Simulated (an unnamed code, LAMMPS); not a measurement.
# How settings change the result for glassy 87SiO2-4ZnO-4SrO-4Na2O (mol %) (67 atoms)

One fixed geometry of glassy 87SiO2-4ZnO-4SrO-4Na2O (mol %) (67 atoms) is solved on a ladder of settings. A setting counts as converged where the r.m.s. difference of forces stays under 1 % of the r.m.s. force.

Method: Kohn-Sham DFT, PBE, PAW (set soft_2), plane waves, in the unnamed code.

### Step 1. The starting structure

The cell holds 67 atoms: 20 Si, 1 Zn, 1 Sr, 2 Na and 43 O. Cell: a = 9.870 Å, b = 9.870 Å, c = 9.870 Å, α = 90.0°, β = 90.0°, γ = 90.0°. 67 atoms (20 Si, 1 Zn, 1 Sr, 2 Na, 43 O) placed at random at 2.44 g/cm³, melted at 4000 K for 10 ps at fixed volume with the Morse and Coulomb pair potential with partial charges (Pedone, Malavasi, Menziani, Cormack and Segre, J. Phys. Chem. B 110, 11780 (2006)). Quenched from 4000 K to 300 K at 50 K/ps and fixed volume, held 10 ps at zero pressure.

Limits known from the start: The quench rate of 50 K/ps is many orders above laboratory rates, so the cell is likely richer in defects and strain than a real sample. The starting topology of bonds comes from the classical model, and needn't be the one that DFT or experiment would give. Sampling is at Γ alone, for a cell whose shortest periodic width is 10 Å.

### Step 2. The classical run that made the cell

A classical potential supplies the starting structure, since it reaches far longer times than DFT.

This step: classical MD, Morse and Coulomb pair potential with partial charges (Pedone, Malavasi, Menziani, Cormack and Segre, J. Phys. Chem. B 110, 11780 (2006)) (LAMMPS 22 Jul 2025 - Update 4).

in.lmp reads:

```
# melt-quench of Si20Zn1Sr1Na2O43
units metal
atom_style charge
boundary p p p
region box block 0 9.9595 0 9.9595 0 9.9595
create_box 5 box
mass 1 28.0850   # Si
mass 2 65.3800   # Zn
mass 3 87.6200   # Sr
mass 4 22.9898   # Na
mass 5 15.9990   # O
create_atoms 1 random 20 767478 NULL overlap 1.5 maxtry 2000
create_atoms 2 random 1 767485 NULL overlap 1.5 maxtry 2000
create_atoms 3 random 1 767492 NULL overlap 1.5 maxtry 2000
create_atoms 4 random 2 767499 NULL overlap 1.5 maxtry 2000
create_atoms 5 random 43 767506 NULL overlap 1.5 maxtry 2000
pair_style hybrid/overlay pedone 5.5 coul/long 8.0
pair_coeff * * coul/long
pair_coeff 1 5 pedone 0.340554 2.006700 2.100000 1   # Si-O
pair_coeff 2 5 pedone 0.001221 3.150679 2.851850 1   # Zn-O
pair_coeff 3 5 pedone 0.019623 1.886000 3.328330 3   # Sr-O
pair_coeff 4 5 pedone 0.023363 1.763867 3.006315 5   # Na-O
pair_coeff 5 5 pedone 0.042395 1.379316 3.618701 22   # O-O
set type 1 charge 2.4
set type 2 charge 1.2
set type 3 charge 1.2
set type 4 charge 0.6
set type 5 charge -1.2
kspace_style pppm 1.0e-4
neigh_modify delay 0 every 1 check yes
thermo_style custom step time temp pe press density
thermo_modify norm yes
timestep 0.002
thermo 100
# [... 15 lines left out ...]
fix md all nvt temp 4000 300 0.2
run 37000 post no
unfix md
thermo 1666
fix md all npt temp 300 300 0.2 iso 0 0 2
run 5000 post no
unfix md
write_dump all custom glass.dump id type xs ys zs modify sort id
```

Run with:

```bash
$ lmp -in in.lmp -log none -nocite
```

Numbers of over 12 decimals in the logs are rounded to 6 here.

Output:

```text
LAMMPS (22 Jul 2025 - Update 4)
Created orthogonal box = (0 0 0) to (9.9595 9.9595 9.9595)
Created 20 atoms
Created 1 atoms
Created 1 atoms
Created 2 atoms
Created 43 atoms
PPPM initialization ...
  G vector (1/distance) = 0.390582
  grid = 12 12 12
  estimated relative force accuracy = 4.035746e-05
   Step          Time           Temp          PotEng         Press         Density
         0   0              0              0.36211953     654416.68      2.4349828
        85   0.17           0             -16.303775     -24035.825      2.4349828
Minimization stats:
  Stopping criterion = energy tolerance
  Energy initial, next-to-last, final =
     0.362119531331395  -16.3027480261324  -16.3037751781418
  Force two-norm initial, final = 289.54761 1.5241139
  Iterations, force evaluations = 85 109
   Step          Time           Temp          PotEng         Press         Density
[... 7 lines left out ...]
      2499   4.998          4100.0684     -15.873507      20226.477      2.4349828
      3332   6.664          4120.2342     -15.841381      31670.959      2.4349828
      4165   8.33           4406.9943     -15.920347     -20314.9        2.4349828
      4998   9.996          3411.4023     -15.715844      30138.283      2.4349828
      5831   11.662         5125.2509     -15.832511      18469.318      2.4349828
[... 1 line left out ...]
   Step          Time           Temp          PotEng         Press         Density
[... 12 lines left out ...]
   Step          Time           Temp          PotEng         Press         Density
[... 1 line left out ...]
     43316   86.632         259.10365     -16.485944     -11918.323      2.4518189
     44982   89.964         291.23342     -16.484464      2415.4435      2.474938
     46648   93.296         309.51051     -16.486068      4245.1726      2.5053326
     48000   96             363.05046     -16.489288      16795.522      2.5020161
```

### Step 3. Plane-wave single point

This run is the reference for what follows, at a cutoff of 420 eV.

input.yaml reads:

```yaml
crystal:
  lattice:
    - [9.86975, 0.0, 0.0]
    - [0.0, 9.86975, 0.0]
    - [0.0, 0.0, 9.86975]
  atoms:
    - { symbol: Si, position: [0.04938, 0.98029, 0.03847] }
    - { symbol: Si, position: [0.5407, 0.53229, 0.20057] }
    - { symbol: Si, position: [0.34265, 0.30522, 0.10542] }
    - { symbol: Si, position: [0.78891, 0.09705, 0.89734] }
    - { symbol: Si, position: [0.66876, 0.92032, 0.21833] }
    - { symbol: Si, position: [0.48291, 0.93226, 0.48248] }
    - { symbol: Si, position: [0.23641, 0.49267, 0.88046] }
    - { symbol: Si, position: [0.84962, 0.27951, 0.64064] }
    - { symbol: Si, position: [0.24857, 0.7721, 0.60168] }
    - { symbol: Si, position: [0.27259, 0.98882, 0.81328] }
    - { symbol: Si, position: [0.68585, 0.83664, 0.7322] }
    - { symbol: Si, position: [0.14795, 0.40463, 0.59379] }
    - { symbol: Si, position: [0.86345, 0.09547, 0.3908] }
    - { symbol: Si, position: [0.29896, 0.14841, 0.54463] }
    - { symbol: Si, position: [0.4687, 0.69545, 0.93142] }
    - { symbol: Si, position: [0.51006, 0.07381, 0.99602] }
    - { symbol: Si, position: [0.08351, 0.67574, 0.11073] }
    - { symbol: Si, position: [0.82138, 0.65923, 0.24027] }
    - { symbol: Si, position: [0.13211, 0.16125, 0.27496] }
    - { symbol: Si, position: [0.93112, 0.80026, 0.52291] }
    - { symbol: Zn, position: [0.2718, 0.59481, 0.3737] }
    - { symbol: Sr, position: [0.51674, 0.49008, 0.60605] }
    - { symbol: Na, position: [0.92632, 0.40845, 0.36244] }
    - { symbol: Na, position: [0.3307, 0.86374, 0.21035] }
    - { symbol: O, position: [0.00969, 0.31655, 0.59679] }
    - { symbol: O, position: [0.76068, 0.02955, 0.2919] }
    - { symbol: O, position: [0.81851, 0.78123, 0.64453] }
    - { symbol: O, position: [0.7355, 0.95854, 0.82539] }
    - { symbol: O, position: [0.37409, 0.80386, 0.99377] }
    - { symbol: O, position: [0.02537, 0.82212, 0.05726] }
    - { symbol: O, position: [0.88302, 0.71253, 0.39326] }
    - { symbol: O, position: [0.12959, 0.48649, 0.45724] }
    - { symbol: O, position: [0.45836, 0.57166, 0.33724] }
    - { symbol: O, position: [0.97423, 0.1824, 0.31675] }
    - { symbol: O, position: [0.33638, 0.86201, 0.48599] }
    - { symbol: O, position: [0.59468, 0.97344, 0.08655] }
    - { symbol: O, position: [0.27347, 0.84118, 0.74533] }
    - { symbol: O, position: [0.21347, 0.27956, 0.20452] }
    - { symbol: O, position: [0.31871, 0.63573, 0.59504] }
    - { symbol: O, position: [0.15856, 0.01035, 0.92335] }
    - { symbol: O, position: [0.44355, 0.0931, 0.51428] }
    - { symbol: O, position: [0.45501, 0.40575, 0.149] }
    - { symbol: O, position: [0.53555, 0.62744, 0.06753] }
    - { symbol: O, position: [0.84823, 0.19315, 0.77644] }
    - { symbol: O, position: [0.1838, 0.69757, 0.2267] }
    - { symbol: O, position: [0.21199, 0.12064, 0.41262] }
    - { symbol: O, position: [0.37773, 0.57383, 0.86215] }
    - { symbol: O, position: [0.80238, 0.18353, 0.51182] }
    - { symbol: O, position: [0.1174, 0.03797, 0.17318] }
    - { symbol: O, position: [0.64239, 0.1632, 0.93558] }
    - { symbol: O, position: [0.55334, 0.89763, 0.34224] }
    - { symbol: O, position: [0.92251, 0.96132, 0.47299] }
    - { symbol: O, position: [0.14775, 0.57655, 0.99142] }
    - { symbol: O, position: [0.90364, 0.05797, 0.00731] }
    - { symbol: O, position: [0.16303, 0.46644, 0.74056] }
    - { symbol: O, position: [0.7597, 0.40681, 0.62221] }
    - { symbol: O, position: [0.28407, 0.35659, 0.96198] }
    - { symbol: O, position: [0.57988, 0.88052, 0.60805] }
    - { symbol: O, position: [0.41598, 0.03655, 0.87546] }
    - { symbol: O, position: [0.75924, 0.79994, 0.19282] }
    - { symbol: O, position: [0.41603, 0.15955, 0.09528] }
    - { symbol: O, position: [0.28294, 0.31524, 0.56418] }
    - { symbol: O, position: [0.69888, 0.54823, 0.2443] }
    - { symbol: O, position: [0.08986, 0.77811, 0.57686] }
    - { symbol: O, position: [0.94541, 0.60071, 0.16131] }
    - { symbol: O, position: [0.24366, 0.08269, 0.67648] }
    - { symbol: O, position: [0.58923, 0.74531, 0.82568] }
kpoints:
  mp_grid: { grid: [1, 1, 1] }
hamiltonian:
  xc: pbe
scf:
  occupations: { method: fermi_dirac, width: 0.025 }
output:
  forces: true
  stress: true
  populations: true
  dos:
    method: { smearing: { sigma: 0.15 } }
    de: 0.1
    projected: { site_lists: { Na: [Na], O: [O], Si: [Si], Sr: [Sr], Zn: [Zn] } }
  eigenvalues: true
  write_density: true
  write_potential: true
  volumetric_format: npy
```

Run with:

```bash
$ dft run input.yaml --threads 4 --pin off --max-ram 8192MiB --backend cpu --events-out ev --progress --plain --runs-dir out
```

Output:

```text
Engine: dft, aarch64-unknown-linux-gnu
Pseudopotentials: kind: paw
Pseudopotential: Si, paw, valence charge 4, recommended cutoff 420 eV (normal), Si.paw
Pseudopotential: Zn, paw, valence charge 12, recommended cutoff 420 eV (normal), Zn.paw
Pseudopotential: Sr, paw, valence charge 10, recommended cutoff 420 eV (normal), Sr.paw
Pseudopotential: Na, paw, valence charge 9, recommended cutoff 420 eV (normal), Na.paw
Pseudopotential: O, paw, valence charge 6, recommended cutoff 420 eV (normal), O.paw
[... 5 lines on functional and potentials left out ...]
Crystal: 67 atoms, lattice volume = 961.432 Å³
Basis set: ecut = 420 eV, 18853 PW (Γ), exchange–correlation on 144×144×144 points (8 copies of the dense FFT grid, shifted against one another)
Bands: 256, of which v1, the nominal top of the filled ones, is band 189 counted from 1 (188 counted from 0)
Symmetry: 1 space group operations
Space group: P1 (ITA 1), of the structure as read, at distance tolerance 9.9e-5 Å
k-points: 1
[... 11 lines on functional and potentials left out ...]
Initial density: superposition of atomic densities (neutral atoms: chi_scale 0, normalization atom), corrected by the library's trained network
Initial wavefunctions: pseudopotential atomic-orbital guess
Functional: x = pbe(κ = 0.804, μ = 0.219515), c = pbe(β = 0.066725)
SCF iter   1: F=—  HF=-47017.130639 eV  |F-HF|=—  |Δ(HF+E_count)|=         —  Δρ=2.11e-3  dr2=5.54e-2  ethr=1.77e-3  ⟨swp⟩=8.0  Hψ=1370  notcnv=0  defer=21
preconditioner: auto → Resta (q_TF=auto, 2.335 Å⁻¹)  ε∞=3.0  [insulator: Δε(μ)=3.208 eV  Ē_g=16.449 eV  σ=0.025 eV  W_gap=1.00  n_scr=202 (ndim 8)  ℏωp=23.1 eV  f_vac=0.210  D(μ)=0.00/eV (n_scr^D=0)  ε∞_Penn≈3.0]
SCF iter   2: F=—  HF=-47017.123524 eV  |F-HF|=—  |Δ(HF+E_count)|=   7.11e-3  Δρ=1.09e-3  dr2=1.28e-2  ethr=1.46e-5  ⟨swp⟩=2.0  Hψ=488  notcnv=0  defer=60
SCF iter   3: F=—  HF=-47017.125419 eV  |F-HF|=—  |Δ(HF+E_count)|=   1.89e-3  Δρ=4.85e-4  dr2=3.25e-3  ethr=3.40e-6  ⟨swp⟩=2.0  Hψ=345  notcnv=0  defer=60
SCF iter   4: F=—  HF=-47017.125188 eV  |F-HF|=—  |Δ(HF+E_count)|=   2.31e-4  Δρ=1.52e-4  dr2=2.91e-4  ethr=8.59e-7  ⟨swp⟩=2.0  Hψ=345  notcnv=0  defer=60
SCF iter   5: F=—  HF=-47017.125210 eV  |F-HF|=—  |Δ(HF+E_count)|=   2.25e-5  Δρ=1.05e-4  dr2=9.11e-5  ethr=7.70e-8  ⟨swp⟩=2.0  Hψ=382  notcnv=0  defer=60
SCF iter   6: F=—  HF=-47017.126395 eV  |F-HF|=—  |Δ(HF+E_count)|=   1.18e-3  Δρ=2.56e-5  dr2=6.47e-6  ethr=2.41e-8  ⟨swp⟩=2.0  Hψ=377  notcnv=0  defer=60
SCF iter   7: F=—  HF=-47017.126396 eV  |F-HF|=—  |Δ(HF+E_count)|=   6.69e-7  Δρ=1.35e-5  dr2=1.57e-6  ethr=1.71e-9  ⟨swp⟩=2.0  Hψ=385  notcnv=0  defer=60
SCF iter   8: F=—  HF=-47017.126395 eV  |F-HF|=—  |Δ(HF+E_count)|=   5.09e-7  Δρ=5.23e-6  dr2=2.59e-7  ethr=4.16e-10  ⟨swp⟩=2.0  Hψ=379  notcnv=0  defer=60
SCF iter   9: F=-47017.126395 eV  HF=-47017.126395 eV  |F-HF|=5.31e-8  |Δ(HF+E_count)|=   1.02e-7  Δρ=2.31e-6  dr2=5.86e-8  ethr=2.65e-11  ⟨swp⟩=21.0  Hψ=2383  notcnv=0
SCF 1 converged in 9 iterations: F = -47017.126395 eV  dr2 = 5.86e-8
  greatest PAW one-centre occupation: 0.999 electrons in one spin orbital (limit 2), on the Na atom at site 23 (counted from 0), in its partial waves of l = 0
WARN: The input density's exchange-correlation potential varies sharply where the density is thin. Do not read a vacuum level from v_tot or v_xc, or from such a field of the output density. On a cell that repeats whose density bears no net charge and no dipole along the vacuum's axis use v_es (v_loc + v_h of the components); [...]
SCF converged after 9 iterations
Free energy (F): -47017.126395 eV
Harris-Foulkes:  -47017.126395 eV  (|F-HF|=5.31e-8)
Internal energy: -47017.126395 eV  (E = F + TS)
E sigma→0 (E₀):  -47017.126395 eV
Fermi energy:    5.311683 eV
--- Per-component energies (eV) ---
  E_band       = -2205.387777
  E_kinetic    = 9223.655543
  E_local      = -32908.723285  (includes V_loc(G=0)·N_el)
  E_nonlocal   = 3608.574970
  E_hartree    = 12694.700730
  E_xc         = -4703.252171
  E_vxc        = -5349.193991  (∫ρ·V_xc dr)
  E_paw        = -22157.652662  (= ΣΔE_a)
  E_vpaw       = -2169.212293  (= ΣTr[D̂ρ^β])
  E_aug_tail   = 0.110500  (compensation charges beyond the density's cutoff)
  E_ewald      = -12774.540020
  E_smearing   = -0.000000  (= −TS)
  E_closure    = -0.000000  (closes the sum)
  Σ components = -47017.126395   (vs F -47017.126395, Δ=0.00e0)
--- Forces (eV/Å), atoms counted from 1 ---
  atom   1  Si    -0.85193197     0.05756184    -1.00062970
  atom   2  Si    -1.54134232     2.40170633     0.10805821
  atom   3  Si    -1.13887557    -1.09491800    -1.32606714
  atom   4  Si    -0.80863809     0.06518487    -2.25294526
  atom   5  Si    -2.93813309     2.75501360     2.39274996
  atom   6  Si     0.77362325     0.25857288     2.78327109
  atom   7  Si     0.48541996     1.05311181     2.31952050
  atom   8  Si     1.26227247     0.45960723    -1.59236220
  atom   9  Si     0.18599077     2.44267147    -0.17770435
  atom  10  Si     0.68786353    -0.49669052    -1.19030679
  atom  11  Si    -0.11372091     0.92057979    -2.18260811
  atom  12  Si    -1.36778863    -0.32196791    -1.57492796
  atom  13  Si     0.21543954    -2.75665205     4.17069047
  atom  14  Si    -1.48747496     2.26046982    -0.06636147
[...]
atom  66  O     -1.09526306    -0.68241633     2.67165176
  atom  67  O      0.19822542    -1.75925839     0.07746761
  max |Σ_I F_I| component: 2.94e-5 eV/Å
--- Stress (GPa, compression-positive) ---
        4.478381      -0.238196       0.192148
       -0.238197       9.441901       1.107274
        0.192151       1.107274       4.966454
  P = ⅓ Tr σ = 6.2956 GPa (62.956 kbar)
--- Band table (eV) ---
  k-point 0: bands = ["-47.4259", "-46.4749", "-30.8492", "-19.4055", [... 240 levels ...], "12.7683", "12.7798", "12.8258", "12.8494", "12.9075", "12.9627", "13.0775", "13.1267", "13.2021", "13.2314", "13.3578", "13.3738"]
--- Löwdin populations: 67 sites ---
  site symbol       q [e]
     0     Si      2.1925
     1     Si      2.2514
     2     Si      2.1899
[...]
66      O      6.7984
  spilling = 0.012640 (of n_electrons = 378.000000)
```

It took 15 s on 4 threads of Arm Neoverse V1, shared host; peak memory 1.1 GiB.

In the SCF lines HF is the Harris–Foulkes energy and dr2 the Hartree energy of the density residual, in eV; the loop may stop once dr2 is under the threshold and the program's other checks hold. Hψ counts applications of the Hamiltonian.

The program notes that the exchange-correlation potential is rough where the density is thin.

The run gave:

```yaml
free_energy: -47017.1264 eV
free_energy_per_atom: -701.7482 eV/atom
scf_cycles: 9
pressure: 6.296 GPa
r_m_s_force_component: 1.293 eV/Å
longest_force: 5.004 eV/Å
fermi_energy: 5.312 eV
spacing_of_highest_filled_and_lowest_empty_level: 3.075 eV
spilling_of_the_projection: 0.01264
```

The r.m.s. force component of 1.3 eV/Å and the pressure of 6.3 GPa set the scale for the differences below.

### Step 4. Cutoff 300 eV

A lower cutoff means fewer plane waves; the question is what that does to the forces. It goes from 420 to 300 eV.

Changes to input.yaml since step 3:

```diff
@@ -22,4 +22,3 @@
   eigenvalues: true
-  write_density: true
-  write_potential: true
-  volumetric_format: npy
+basis:
+  ecutwfc: "300 eV"
```

Output:

```text
Warning: basis.ecutwfc = 300 eV is below the records' recommended 420 eV, and the density's cutoff is lower with it unless basis.ecutrho_ratio is high enough to keep the records' density cutoff: compare with a run at a higher cutoff
[...]
Crystal: 67 atoms, lattice volume = 961.432 Å³
Basis set: ecut = 300 eV, 11363 PW (Γ), exchange–correlation on 120×120×120 points (8 copies of the dense FFT grid, shifted against one another)
Bands: 256, of which v1, the nominal top of the filled ones, is band 189 counted from 1 (188 counted from 0)
Symmetry: 1 space group operations
[...]
k-points: 1
[...]
SCF iter   1: F=—  HF=-46997.573695 eV  |F-HF|=—  |Δ(HF+E_count)|=         —  Δρ=1.72e-2  dr2=7.30e-1  ethr=1.77e-3  ⟨swp⟩=7.0  Hψ=1237  notcnv=0  defer=13
[...]
SCF iter  10: F=-46997.594153 eV  HF=-46997.594153 eV  |F-HF|=1.78e-8  |Δ(HF+E_count)|=   5.53e-8  Δρ=1.37e-6  dr2=2.18e-8  ethr=2.65e-11  ⟨swp⟩=14.0  Hψ=1391  notcnv=0
SCF 1 converged in 10 iterations: F = -46997.594153 eV  dr2 = 2.18e-8
[...]
SCF converged after 10 iterations
Free energy (F): -46997.594153 eV
[...]
Internal energy: -46997.594153 eV  (E = F + TS)
E sigma→0 (E₀):  -46997.594153 eV
Fermi energy:    5.287196 eV
[...]
--- Forces (eV/Å), atoms counted from 1 ---
  atom   1  Si    -0.87481589     0.07379594    -1.00865523
  atom   2  Si    -1.54579783     2.38635897     0.10463450
  atom   3  Si    -1.14146905    -1.08400967    -1.32190717
  atom   4  Si    -0.78864459     0.06427753    -2.26019638
  atom   5  Si    -2.95257967     2.72192051     2.40910522
  atom   6  Si     0.80827762     0.26640038     2.79623677
  atom   7  Si     0.46494834     1.05470753     2.32370970
  atom   8  Si     1.27810775     0.46485433    -1.58046534
  atom   9  Si     0.19962025     2.44316188    -0.20453141
  atom  10  Si     0.68795607    -0.49461282    -1.19304576
  atom  11  Si    -0.09589679     0.92356209    -2.21734237
  atom  12  Si    -1.36968355    -0.31241877    -1.56662358
  atom  13  Si     0.21503730    -2.78023625     4.16941720
  atom  14  Si    -1.48703273     2.26314468    -0.05128795
[...]
atom  66  O     -1.11621034    -0.65136000     2.69621994
  atom  67  O      0.14481336    -1.77274953     0.11690199
  max |Σ_I F_I| component: 8.76e-5 eV/Å
--- Stress (GPa, compression-positive) ---
        4.467052      -0.235451       0.193813
       -0.235452       9.454932       1.169706
        0.193816       1.169705       4.961649
  P = ⅓ Tr σ = 6.2945 GPa (62.945 kbar)
--- Band table (eV) ---
[...]
--- Löwdin populations: 67 sites ---
  site symbol       q [e]
     0     Si      2.1768
     1     Si      2.2362
     2     Si      2.1743
[...]
66      O      6.8128
  spilling = 0.011901 (of n_electrons = 378.000000)
```

The job ended after 6.8 s (4 threads; peak memory 0.82 GiB; 25 s of CPU time).

The program notes that the cutoff lies under the one recommended for these potentials.

Forces differ from the reference by 22 meV/Å r.m.s., 1.7 % of their size, over a tolerance of 1 %; the energy by +292 meV/atom and the gap by -0.031 eV. The setting is coarser than the default on purpose.

(Part 1 of 3 ends here.)

[Logs are printed without paths, hosts, clocks, repeated set-up lines and the standing remarks that a program may print on its own settings, such as how far it seeks lower states.]

[Hosts, paths, dates, database ids (printed as entryN), source tags and the programs' standing remarks are cut or masked in the printed files.]
